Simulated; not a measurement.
**O70.7P8.4V20.9 (191 atoms): melt and quench**

Wanted: the structure of O70.7P8.4V20.9 (191 atoms) in the melt and after a fast quench.

Calculated with an electronic-structure code; Kohn-Sham DFT, PBE, PAW (set soft_2), plane waves.

**What experiment says.** The density of a melt-quenched vanadium phosphate glass with 28.5 mol% P2O5 was measured (“Controlling oxygen coordination and valence of network forming cations”, 2020, PMC7188822): density 2.8926 g/cm³; number of O about V 4.52 (by RMC model of diffraction data).

## (1) Set-up

The cell holds 191 atoms: 135 O, 16 P and 40 V. Its edges and angles: a = 13.915 Å, b = 13.915 Å, c = 13.915 Å, α = 90.0°, β = 90.0°, γ = 90.0°. 191 atoms (135 O, 16 P, 40 V) packed at random in a cube at 2.89 g/cm³ and pushed apart as soft spheres; a start for melting by ab initio MD, not an equilibrated structure. The starting density is a measured one.

Limits known from the start: The main run has no spin polarisation, so moments on V can't form in it, and no Hubbard term. Sampling is at Γ alone, for a cell whose shortest periodic width is 14 Å.

## (2) Single point at the start

A single point comes first, to see the forces before anything moves.

Input file input.yaml:

```yaml
crystal:
  lattice:
    - [13.9147, 0.0, 0.0]
    - [0.0, 13.9147, 0.0]
    - [0.0, 0.0, 13.9147]
  atoms:
    - { symbol: O, position: [0.31265, 0.68616, 0.49358] }
    - { symbol: O, position: [0.61327, 0.34981, 0.45621] }
    - { symbol: O, position: [0.61084, 0.63838, 0.88804] }
    - { symbol: O, position: [0.16495, 0.17496, 0.73384] }
    [... 181 atom lines left out ...]
    - { symbol: V, position: [0.97535, 0.88909, 0.14149] }
    - { symbol: V, position: [0.31411, 0.75791, 0.1278] }
    - { symbol: V, position: [0.604, 0.16613, 0.91197] }
    - { symbol: V, position: [0.33439, 0.52331, 0.76092] }
    - { symbol: V, position: [0.77289, 0.87972, 0.13765] }
    - { symbol: V, position: [0.56366, 0.51617, 0.12178] }
kpoints:
  mp_grid: { grid: [1, 1, 1] }
hamiltonian:
  xc: pbe
scf:
  occupations: { method: fermi_dirac, width: 0.207 }
output:
  forces: true
```

On the command line:

```console
$ dft run input.yaml --threads 32 --pin off --max-ram 143360MiB --backend cuda --events-out ev --progress --plain --runs-dir out
```

Run time: 2.3 s. Hardware: 1 × NVIDIA GB200 with 32 threads of Arm Neoverse V2, shared host; peak memory 1.6 GiB.

That memory is the host's; the program planned up to 7.8 GiB on the GPU. Forces of this run were stored rounded, and per-atom blocks of the log weren't kept.

The run gave:

```
free energy            : -204678.5141 eV
free energy per atom   : -1071.6153 eV/atom
SCF cycles             : 11
r.m.s. force component : 1.594 eV/Å
longest force          : 6.719 eV/Å
Fermi energy           : 4.457 eV
```

The r.m.s. force component of 1.6 eV/Å sets the starting point.

Length of the force by element:

```tsv
element	coordination	atoms	mean length of the force (eV/Å)	spread	least	most
O	all	135	2.26	1.16	0.274	5.40
P	all	16	2.72	0.973	0.921	4.71
V	all	40	3.12	1.25	0.805	6.72
```

## (3) Melting at 2400 K

The random start is held at a high temperature, to make it forget its packing.

Changes to input.yaml since step 2:

```diff
@@ -15 +15,8 @@
   forces: true
+md:
+  timestep: 1.5
+  n_steps: 300
+  ensemble: nvt_langevin
+  temperature: 2400
+  initial_velocities: maxwell_boltzmann
+  seed: 7186
```

It took 6.2 min on 1 × NVIDIA GB200 with 32 threads; peak memory 1.7 GiB; 18 min of CPU time.

That memory is the host's.

The program notes that it switched symmetry off.

The trajectory, sampled:

```tsv
time (fs)	T (K)	potential (meV/atom)
0.0	2387	0.0
30.0	8116	-985.4
60.0	7100	-1228.1
90.0	6459	-1508.4
120.0	5132	-1582.6
150.0	4942	-1798.0
180.0	4545	-1905.3
210.0	4286	-2016.3
240.0	3659	-2069.8
270.0	3663	-2190.6
300.0	3199	-2216.0
330.0	3248	-2295.1
360.0	2813	-2332.7
390.0	2820	-2411.6
420.0	2757	-2459.1
450.0	2766	-2444.7
```

Mean square displacement from the first frame to the last: O 7.9 Å², P 4.8 Å², V 4.7 Å².

Table of mean square displacement by time lag:

```tsv
time lag (fs)	O (Å²)	P (Å²)	V (Å²)
1.5	0.00155	7.1e-4	4.5e-4
10.5	0.0702	0.0320	0.0209
19.5	0.208	0.0949	0.0659
28.5	0.375	0.174	0.127
37.5	0.551	0.264	0.199
48.0	0.760	0.381	0.295
57.0	0.936	0.484	0.382
66.0	1.11	0.589	0.472
75.0	1.28	0.698	0.564
84.0	1.44	0.806	0.655
94.5	1.62	0.931	0.761
103.5	1.77	1.03	0.852
112.5	1.92	1.13	0.944
121.5	2.07	1.22	1.04
130.5	2.22	1.31	1.13
141.0	2.40	1.41	1.25
150.0	2.56	1.50	1.34
159.0	2.71	1.60	1.44
168.0	2.86	1.70	1.53
177.0	3.00	1.80	1.63
187.5	3.18	1.93	1.74
196.5	3.33	2.04	1.84
205.5	3.49	2.15	1.93
214.5	3.66	2.27	2.03
225.0	3.85	2.40	2.15
```

Over the second half of 450 fs the temperature averages 3133 K, falling from about 3617 to 2794 K (means over the first and last quarter of that half). From first frame to last O has the largest mean square displacement, 7.9 Å² at the end; the farthest move is 6.14 Å. By the end of the lags followed (0.23 ps), the least mobile element has a mean square displacement of 2.1 Å², too little over such short lags to show that the memory of the start is lost. The mean temperature of 3133 K lies well off the 2400 K of the input, so the thermostat hasn't yet brought the run to equilibrium. The run spans 0.45 ps, too short for its means to be equilibrium values.

## (4) Liquid at 1800 K

The hot cell is sampled with a Nosé–Hoover thermostat, which disturbs diffusion little, and with stress on.

Input file input.yaml:

```yaml
crystal:
  lattice:
    - [13.9147, 0.0, 0.0]
    - [0.0, 13.9147, 0.0]
    - [0.0, 0.0, 13.9147]
  atoms:
    - { symbol: O, position: [0.50186, 0.55325, 0.38907] }
    - { symbol: O, position: [0.6059, 0.22075, 0.50083] }
    - { symbol: O, position: [0.54801, 0.73562, 0.13559] }
    - { symbol: O, position: [0.10738, 0.32436, 0.73586] }
    [... 181 atom lines left out ...]
    - { symbol: V, position: [0.88045, 0.64643, 0.20015] }
    - { symbol: V, position: [0.31397, 0.70152, 0.04125] }
    - { symbol: V, position: [0.60026, 0.07768, 0.77159] }
    - { symbol: V, position: [0.18693, 0.4423, 0.80371] }
    - { symbol: V, position: [0.88864, 0.85129, 0.15864] }
    - { symbol: V, position: [0.62059, 0.55821, 0.93743] }
kpoints:
  mp_grid: { grid: [1, 1, 1] }
hamiltonian:
  xc: pbe
scf:
  occupations: { method: fermi_dirac, width: 0.155 }
output:
  forces: true
  stress: true
md:
  timestep: 1.5
  n_steps: 230
  ensemble: nvt_nose_hoover
  temperature: 1800
  initial_velocities: maxwell_boltzmann
  seed: 1611
```

Run time: 5.3 min. Hardware: 1 × NVIDIA GB200 with 32 threads; peak memory 1.7 GiB; 16 min of CPU time.

That memory is the host's.

The program notes that the SCF threshold is loose for the stress. Further notices: open shared shell at semilocal close.

The trajectory, sampled:

```tsv
time (fs)	T (K)	potential (meV/atom)	conserved (meV/atom)
0.0	1800	0.0	0.00
22.5	2466	-88.8	-0.50
45.0	2417	-95.3	-0.53
72.0	2277	-100.0	-0.38
94.5	2295	-117.6	-0.33
114.0	2215	-118.7	-0.51
135.0	2400	-157.6	-1.20
157.5	2203	-148.7	-0.91
184.5	2104	-155.8	-0.73
207.0	2186	-181.8	-1.06
229.5	2203	-199.4	-1.06
252.0	2065	-197.5	-0.94
274.5	1987	-203.4	-0.77
301.5	1990	-221.4	-1.00
324.0	1774	-206.2	-1.02
345.0	1845	-225.4	-1.34
```

Mean square displacement from the first frame to the last: O 2.6 Å², P 1.5 Å², V 1.5 Å².

Table of mean square displacement by time lag:

```tsv
time lag (fs)	O (Å²)	P (Å²)	V (Å²)
1.5	7.6e-4	4.4e-4	2.4e-4
7.5	0.0181	0.0103	0.00578
15.0	0.0641	0.0352	0.0215
22.5	0.123	0.0656	0.0437
30.0	0.187	0.0995	0.0700
36.0	0.240	0.131	0.0931
43.5	0.310	0.174	0.124
51.0	0.379	0.219	0.156
58.5	0.445	0.265	0.189
64.5	0.496	0.303	0.215
72.0	0.559	0.353	0.248
79.5	0.623	0.407	0.281
87.0	0.687	0.461	0.314
93.0	0.737	0.502	0.341
100.5	0.800	0.552	0.375
108.0	0.862	0.599	0.410
115.5	0.925	0.644	0.446
121.5	0.975	0.679	0.474
129.0	1.03	0.720	0.510
136.5	1.09	0.761	0.545
144.0	1.15	0.800	0.580
150.0	1.19	0.830	0.608
157.5	1.25	0.867	0.642
165.0	1.30	0.903	0.675
172.5	1.35	0.939	0.709
```

Over the second half of 345 fs the temperature averages 2044 K, falling from about 2138 to 1861 K (means over the first and last quarter of that half). The conserved energy stays within 1.44 meV/atom. From first frame to last O has the largest mean square displacement, 2.6 Å² at the end; the farthest move is 4.14 Å. By the end of the lags followed (0.17 ps), the least mobile element has a mean square displacement of 0.71 Å², too little over such short lags to show that the memory of the start is lost. The potential energy still drifts by -40 meV/atom between the last two quarters, so the cell isn't at equilibrium and its averages are those of a relaxing fluid. The mean temperature of 2044 K lies well off the 1800 K of the input, so the thermostat hasn't yet brought the run to equilibrium. The run spans 0.34 ps, too short for its means to be equilibrium values.

## (5) Local order late in the run

The g(r) is a mean over the second half; what follows it is taken at the last frame.

Density 2.89 g/cm³, 14.11 Å³ an atom.

Mean of 14 frames. Pair distribution functions g(r), in bins of 0.2 Å:

```tsv
r (Å)	total	O-O	O-V	O-P	V-V	V-P	P-P
1.10	0.03	0.06	0.00	0.00	0.00	0.00	0.00
1.30	0.09	0.14	0.00	0.19	0.00	0.00	0.00
1.50	1.24	0.07	1.53	6.35	0.00	0.00	0.00
1.70	1.64	0.00	4.27	3.10	0.00	0.00	0.00
1.90	0.96	0.00	3.09	0.39	0.00	0.00	0.00
2.10	0.47	0.11	1.29	0.22	0.00	0.05	0.13
2.30	0.49	0.67	0.42	0.18	0.00	0.20	0.11
2.50	1.04	1.83	0.31	0.16	0.06	0.32	0.19
2.70	1.26	2.17	0.32	0.30	0.44	0.58	0.89
2.90	1.07	1.64	0.36	0.54	0.77	0.99	2.08
3.10	0.98	1.16	0.60	0.88	1.20	1.67	0.73
3.30	1.01	0.93	0.82	1.17	2.15	1.61	1.17
3.50	0.96	0.80	0.99	1.15	1.77	1.28	0.44
3.70	0.96	0.81	1.13	1.17	1.25	0.70	0.78
3.90	0.95	0.77	1.15	1.34	0.82	0.75	0.79
4.10	0.97	0.73	1.28	1.21	0.84	1.00	1.11
4.30	0.99	0.82	1.29	1.02	0.84	1.08	0.51
4.50	1.06	0.96	1.21	1.06	1.02	1.30	0.77
4.70	1.02	1.04	1.00	0.99	1.13	1.00	0.73
4.90	1.04	1.17	0.86	0.93	1.03	1.19	1.09
5.10	1.05	1.19	0.90	0.81	1.03	1.06	1.46
5.30	1.02	1.14	0.86	0.91	0.95	1.19	1.09
5.50	0.99	1.08	0.87	0.94	0.85	1.00	0.87
5.70	0.98	0.99	0.95	1.06	0.93	0.99	0.39
5.90	0.98	0.96	1.01	1.08	0.89	0.90	0.79
6.10	0.99	0.93	1.04	1.08	0.97	1.05	1.04
6.30	0.98	0.92	1.02	1.11	0.91	0.98	1.49
6.50	0.97	0.91	1.06	1.03	0.85	0.95	1.07
```

Bonds by pair of elements; cutoffs follow the first minimum of g(r), held within bounds set by covalent radii, and pairs that aren't listed don't count as bonded:

```tsv
pair A-B	cutoff (Å)	bonds	mean length (Å)	spread (Å)	shortest (Å)	B about A	A about B
O-O	1.49	4	1.40	0.077	1.26	0.059	0.059
O-V	2.58	185	1.88	0.23	1.50	1.37	4.62
O-P	2.02	53	1.59	0.105	1.41	0.393	3.31
```

How many atoms have how many bonded neighbours:

```tsv
element	mean	1	2	3	4	5	6
O	1.82	39	81	15	0	0	0
P	3.31	0	3	5	8	0	0
V	4.62	0	0	0	20	15	5
```

Rings of the network by King's shortest-path rule, up to 12 atoms, one path for each pair of neighbours; H, halogens, alkali and alkaline-earth atoms are left out, and the last column divides by all other atoms, bonded or not:

```tsv
ring size (atoms)	rings	per network atom
3	2	0.01
4	11	0.058
6	15	0.079
7	2	0.01
8	13	0.068
10	21	0.11
12	32	0.168
```

For some of the pairs, g(r) has its first main peak near 2.7 Å (O-O), 1.7 Å (O-V), 1.6 Å (O-P), 3.3 Å (V-V) and 3.2 Å (V-P). By these cutoffs 60 % of O atoms have 2, 50 % of P atoms have 4 and 50 % of V atoms have 4 bonded neighbours. 4 O–O bonds of about 1.40 Å are present, between the lengths in O2 and in peroxide; random starts, short melts and fast quenches favour such defects. Rings of 12 atoms are the most common (33 % of those counted); sizes run from 3 to 12, where the search stops.

## (6) Quench from 1800 to 300 K

The set temperature is lowered linearly, to freeze the liquid.

Input file input.yaml:

```yaml
crystal:
  lattice:
    - [13.9147, 0.0, 0.0]
    - [0.0, 13.9147, 0.0]
    - [0.0, 0.0, 13.9147]
  atoms:
    - { symbol: O, position: [0.44996, 0.515, 0.40411] }
    - { symbol: O, position: [0.63531, 0.18893, 0.44068] }
    - { symbol: O, position: [0.60438, 0.69375, 0.08195] }
    - { symbol: O, position: [0.17144, 0.32681, 0.74877] }
    [... 181 atom lines left out ...]
    - { symbol: V, position: [0.81598, 0.62958, 0.13919] }
    - { symbol: V, position: [0.27707, 0.71719, 0.108] }
    - { symbol: V, position: [0.67625, 0.12669, 0.90933] }
    - { symbol: V, position: [0.24708, 0.39221, 0.68141] }
    - { symbol: V, position: [0.88665, 0.8696, 0.15045] }
    - { symbol: V, position: [0.63413, 0.46147, 0.91997] }
kpoints:
  mp_grid: { grid: [1, 1, 1] }
hamiltonian:
  xc: pbe
scf:
  occupations: { method: fermi_dirac, width: 0.155 }
output:
  forces: true
md:
  timestep: 1.5
  n_steps: 690
  ensemble: nvt_langevin
  temperature: 1800
  initial_velocities: maxwell_boltzmann
  seed: 344
  temperature_schedule: [{ n_steps: 690, end_temperature: 300.0 }]
```

Wall time 15 min (1 × NVIDIA GB200 with 32 threads); peak memory 1.7 GiB; 43 min of CPU time.

That memory is the host's.

Rows from the run:

```tsv
time (fs)	T (K)	potential (meV/atom)
0.0	1791	0.0
73.5	1728	-12.7
136.5	1677	-53.3
210.0	1640	-77.1
283.5	1466	-95.2
346.5	1431	-100.9
409.5	1439	-128.9
483.0	1280	-148.2
556.5	1173	-183.0
630.0	1045	-195.8
690.0	906	-193.2
756.0	973	-224.2
829.5	788	-234.9
903.0	697	-257.9
966.0	642	-277.8
1035.0	510	-298.6
```

Mean square displacement at the end: O 2.0 Å², P 2.0 Å², V 1.3 Å².

Potential energy along the quench, in blocks of steps:

```tsv
from (ps)	to (ps)	mean T (K)	potential energy (meV/atom, from the first step)
0.00	0.07	1789	-15.9
0.08	0.16	1745	-48.4
0.17	0.24	1609	-80.0
0.25	0.33	1534	-107.7
0.34	0.39	1464	-108.9
0.40	0.46	1363	-129.4
0.47	0.54	1242	-159.5
0.55	0.61	1130	-181.3
0.62	0.68	1010	-197.2
0.69	0.75	926	-205.0
0.76	0.82	866	-229.7
0.83	0.89	767	-247.4
0.90	0.97	629	-263.2
0.98	1.03	553	-289.6
```

The set temperature runs from 1800 K to 300 K at 1449 K/ps. The potential energy falls by 274 meV/atom from the first block (1789 K) to the last (553 K); harmonic vibrations alone would give 160 meV/atom, and the rest comes from structural change and anharmonicity.

## (7) Held at 300 K

A hold at room temperature samples the structure of the quenched cell.

Input file input.yaml:

```yaml
crystal:
  lattice:
    - [13.9147, 0.0, 0.0]
    - [0.0, 13.9147, 0.0]
    - [0.0, 0.0, 13.9147]
  atoms:
    - { symbol: O, position: [0.40133, 0.60828, 0.33958] }
    - { symbol: O, position: [0.70797, 0.105, 0.37928] }
    - { symbol: O, position: [0.56083, 0.70414, 0.05671] }
    - { symbol: O, position: [0.18396, 0.38983, 0.65921] }
    [... 181 atom lines left out ...]
    - { symbol: V, position: [0.7858, 0.63115, 0.1262] }
    - { symbol: V, position: [0.30303, 0.77527, 0.01631] }
    - { symbol: V, position: [0.67945, 0.09779, 0.91103] }
    - { symbol: V, position: [0.28146, 0.42927, 0.60858] }
    - { symbol: V, position: [0.86968, 0.91945, 0.03229] }
    - { symbol: V, position: [0.65327, 0.45847, 0.90891] }
kpoints:
  mp_grid: { grid: [1, 1, 1] }
hamiltonian:
  xc: pbe
scf:
  occupations: { method: fermi_dirac, width: 0.05 }
output:
  forces: true
md:
  timestep: 1.5
  n_steps: 260
  ensemble: nvt_nose_hoover
  temperature: 300
  initial_velocities: maxwell_boltzmann
  seed: 2174
```

It took 5 min on 1 × NVIDIA GB200 with 32 threads; peak memory 1.7 GiB.

That memory is the host's.

The trajectory, sampled:

```tsv
time (fs)	T (K)	potential (meV/atom)	conserved (meV/atom)
0.0	300	0.0	0.00
27.0	382	-11.3	-0.02
54.0	411	-18.3	-0.09
81.0	371	-16.7	-0.07
108.0	394	-22.3	-0.09
130.5	357	-20.1	-0.06
157.5	363	-24.0	-0.09
184.5	365	-27.7	-0.09
207.0	338	-27.0	-0.10
234.0	321	-27.5	-0.11
259.5	325	-30.2	-0.13
283.5	323	-31.8	-0.13
310.5	308	-31.9	-0.12
337.5	322	-35.8	-0.13
364.5	334	-39.5	-0.15
390.0	305	-37.9	-0.14
```

Mean square displacement from the first frame to the last: O 0.38 Å², P 0.18 Å², V 0.18 Å².

Mean square displacement against time lag:

```tsv
time lag (fs)	O (Å²)	P (Å²)	V (Å²)
1.5	1.2e-4	6.1e-5	3.9e-5
9.0	0.00423	0.00203	0.00135
16.5	0.0126	0.00568	0.00419
25.5	0.0249	0.0102	0.00876
40.5	0.0464	0.0172	0.0176
49.5	0.0587	0.0214	0.0230
57.0	0.0681	0.0250	0.0274
66.0	0.0785	0.0298	0.0327
73.5	0.0865	0.0339	0.0370
81.0	0.0940	0.0380	0.0412
90.0	0.103	0.0424	0.0459
105.0	0.117	0.0492	0.0535
114.0	0.127	0.0537	0.0580
121.5	0.135	0.0576	0.0617
130.5	0.145	0.0624	0.0661
138.0	0.152	0.0664	0.0697
145.5	0.160	0.0703	0.0732
154.5	0.168	0.0744	0.0771
169.5	0.182	0.0803	0.0835
178.5	0.191	0.0840	0.0872
186.0	0.198	0.0872	0.0903
195.0	0.207	0.0910	0.0939
```

Over the second half of 390 fs the temperature averages 322 K with swings of 12 K r.m.s. The conserved energy stays within 0.17 meV/atom. From first frame to last O has the largest mean square displacement, 0.38 Å² at the end; the farthest move is 2.34 Å. The count of bonds goes from 251 in the first frame to 252 in the last, by one set of cutoffs: 5 pairs passed out of them and 6 came within. The run spans 0.39 ps, too short for its means to be equilibrium values.

## (8) Structure statistics late in the run

The g(r) is a mean over the second half; what follows it is taken at the last frame.

Density 2.89 g/cm³, 14.11 Å³ an atom.

Mean of 15 frames. g(r), total and by pair (bins of 0.2 Å):

```tsv
r (Å)	total	O-O	O-V	O-P	V-V	V-P	P-P
1.20	0.06	0.12	0.00	0.00	0.00	0.00	0.00
1.40	0.15	0.08	0.00	0.94	0.00	0.00	0.00
1.60	2.13	0.00	3.19	10.02	0.00	0.00	0.00
1.80	1.67	0.00	5.31	0.78	0.00	0.00	0.00
2.00	0.65	0.00	2.21	0.01	0.00	0.00	0.00
2.20	0.16	0.01	0.51	0.00	0.00	0.00	0.00
2.40	0.49	0.85	0.22	0.01	0.00	0.00	0.00
2.60	1.48	2.87	0.12	0.08	0.06	0.11	0.00
2.80	1.35	2.43	0.16	0.26	0.42	0.55	2.77
3.00	0.84	1.23	0.25	0.54	0.65	1.21	2.79
3.20	0.85	0.84	0.44	0.87	1.45	3.65	1.12
3.40	0.92	0.72	0.82	1.10	2.67	2.04	0.00
3.60	0.92	0.67	1.17	1.19	1.87	0.39	0.17
3.80	0.93	0.73	1.23	1.20	0.63	0.68	0.32
4.00	1.04	0.72	1.40	1.75	0.66	0.68	0.62
4.20	1.01	0.71	1.48	1.33	0.82	0.55	1.58
4.40	1.04	0.86	1.40	1.05	0.86	0.83	0.84
4.60	0.97	1.00	1.03	0.76	0.92	0.97	1.03
4.80	1.04	1.21	0.87	0.80	0.72	1.29	1.09
5.00	1.08	1.33	0.78	0.82	1.03	0.99	1.02
5.20	1.09	1.26	0.86	0.88	1.23	1.29	0.89
5.40	1.01	1.14	0.87	0.85	1.06	1.06	0.52
5.60	0.92	0.97	0.87	0.84	0.88	1.07	0.51
5.80	0.95	0.90	0.96	1.06	1.02	1.03	1.54
6.00	0.94	0.84	1.05	1.03	1.08	1.04	0.63
6.20	1.00	0.90	1.09	1.14	1.16	0.92	1.00
6.40	1.02	0.93	1.06	1.31	1.04	1.01	1.53
6.60	1.03	0.93	1.12	1.17	1.20	1.05	0.82
```

Bonds by pair of elements; cutoffs follow the first minimum of g(r), held within bounds set by covalent radii, and pairs that aren't listed don't count as bonded:

```tsv
pair A-B	cutoff (Å)	bonds	mean length (Å)	spread (Å)	shortest (Å)	B about A	A about B
O-O	1.49	3	1.36	0.083	1.28	0.044	0.044
O-V	2.58	190	1.84	0.187	1.55	1.41	4.75
O-P	2.11	59	1.58	0.071	1.45	0.437	3.69
```

How many atoms have how many bonded neighbours:

```tsv
element	mean	1	2	3	4	5	6
O	1.89	26	98	11	0	0	0
P	3.69	0	0	5	11	0	0
V	4.75	0	0	0	15	20	5
```

Rings of the network by King's shortest-path rule, up to 12 atoms, one path for each pair of neighbours; H, halogens, alkali and alkaline-earth atoms are left out, and the last column divides by all other atoms, bonded or not:

```tsv
ring size (atoms)	rings	per network atom
3	1	0.005
4	10	0.052
6	13	0.068
7	1	0.005
8	25	0.131
10	25	0.131
11	1	0.005
12	35	0.183
```

For some of the pairs, g(r) has its first main peak near 2.7 Å (O-O), 1.8 Å (O-V), 1.6 Å (O-P), 3.4 Å (V-V), 3.3 Å (V-P) and 2.9 Å (P-P). With the cutoffs above, 73 % of O atoms have 2, 69 % of P atoms have 4 and 50 % of V atoms have 5 bonded neighbours. 3 O–O bonds of about 1.36 Å are present, between the lengths in O2 and in peroxide; random starts, short melts and fast quenches favour such defects. Rings of 12 atoms are the most common (32 % of those counted); sizes run from 3 to 12, where the search stops.

(Continued in part 2 of 2.)

[Logs are printed without paths, hosts, clocks, repeated set-up lines and the standing remarks that a program may print on its own settings, such as how far it seeks lower states.]

[Hosts, paths, dates, database ids (printed as entryN), source tags and the programs' standing remarks are cut or masked in the printed files.]
